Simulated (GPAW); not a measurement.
KPF6 (R-3), P K edge of atom 2, with 6 F at 1.62 Å (octahedral, site symmetry -3). Method: GPAW, LDA, full core hole (charged cell), 24-atom cell with 7.0 Å between holes, 3×3×3 k points, dipole transitions, Gaussian full width 0.9 eV up to 4 eV, rising linearly to 3.5 eV at 25 eV.

```xyz
8
Lattice="3.5593 2.0549 2.3276 -3.5593 2.0549 2.3276 0.0000 -4.1099 2.3276" Properties=species:S:1:pos:R:3 pbc="T T T"
K     0.0000    0.0000    3.4914
P     0.0000    0.0000    0.0000
F     2.5081    1.2616    3.2690
F     2.3466   -1.5413    3.7138
F     0.1615    2.8029    3.7138
F    -2.5081   -1.2616    3.7138
F    -0.1615   -2.8029    3.2690
F    -2.3466    1.5413    3.2690
```

Energy from the lowest empty level; a common scale on which the isotropic spectrum has a mean of 1 over the first 20 eV.

```csv
E (eV),curve 1,curve 2
-2.0,0.00,0.00
-1.5,0.00,0.00
-1.0,0.00,0.00
-0.5,0.00,0.00
0.0,0.00,0.00
0.5,0.00,0.00
1.0,0.00,0.00
1.5,0.00,0.00
2.0,0.00,0.00
2.5,0.01,0.01
3.0,0.43,0.54
3.5,5.30,6.43
4.0,15.15,15.69
4.5,9.72,8.37
5.0,1.84,1.39
5.5,0.41,0.26
6.0,0.43,0.34
6.5,0.44,0.59
7.0,0.42,0.74
7.5,0.57,0.72
8.0,0.67,0.56
8.5,0.54,0.34
9.0,0.32,0.19
9.5,0.18,0.13
10.0,0.12,0.11
10.5,0.09,0.10
11.0,0.08,0.08
11.5,0.07,0.07
12.0,0.07,0.07
12.5,0.06,0.08
13.0,0.06,0.09
13.5,0.06,0.10
14.0,0.09,0.12
14.5,0.15,0.14
15.0,0.22,0.16
15.5,0.30,0.18
16.0,0.34,0.22
16.5,0.34,0.25
17.0,0.31,0.27
17.5,0.26,0.28
18.0,0.22,0.28
18.5,0.20,0.26
19.0,0.21,0.25
19.5,0.23,0.24
20.0,0.25,0.24
20.5,0.27,0.25
21.0,0.29,0.27
21.5,0.30,0.31
22.0,0.31,0.35
22.5,0.31,0.38
23.0,0.31,0.40
23.5,0.31,0.40
24.0,0.30,0.38
24.5,0.28,0.35
25.0,0.27,0.32
25.5,0.26,0.29
26.0,0.25,0.26
26.5,0.25,0.25
27.0,0.25,0.25
27.5,0.26,0.25
28.0,0.27,0.26
28.5,0.28,0.28
29.0,0.30,0.30
29.5,0.32,0.31
30.0,0.35,0.32
30.5,0.38,0.33
31.0,0.41,0.34
31.5,0.43,0.35
32.0,0.45,0.37
```

**Question.** The curves are for the electric vector along different Cartesian axes of the cell as given, averaged over the symmetry-equivalent atoms. Which is which?

Curve 1: along z (c), main maxima 4.1 eV (15.59). Curve 2: along x (⊥ c) (the other in-plane axis gives the same curve within 3 %), main maxima 4.0 eV (15.69) and 7.2 eV (0.75). A K edge sees empty p states on the absorber. Each direction probes the empty orbitals that point along it. The mesh is coarse (0.34 Å⁻¹ between points), so small maxima may be mesh ripples. The structure is a computed Materials Project entry and may be a hypothetical form.

Wall times of the underlying runs (GPAW, LDA, KPF6, cutoff 500 eV), all on 4 MPI ranks of Arm Neoverse V2, shared host:

| run | atoms | k-mesh | spectrum's k-mesh | empty bands | core hole | wall time |
| --- | --- | --- | --- | --- | --- | --- |
| SCF | 8 | 6×6×6 | – | – | – | 41 s |
| core-level spectrum | 24 | 2×2×2 | 3×3×3 | 185 | FCH | 6.6 min |

[Banner, clock and machine lines of the logs are left out without a mark of their own.]

[Logs are printed without paths, hosts, clocks, repeated set-up lines and the standing remarks that a program may print on its own settings, such as how far it seeks lower states.]

[Hosts, paths, dates, database ids (printed as entryN), source tags and the programs' standing remarks are cut or masked in the printed files.]

[Lists of maxima count a maximum above −3 eV only where it reaches 4 % of the highest in the window and stands out from its surroundings by 2 % of it (1.5 % where it reaches 55 %); shoulders and weaker maxima are passed over, and of the rest the first, up to two pre-edge ones and the few strongest are named.]
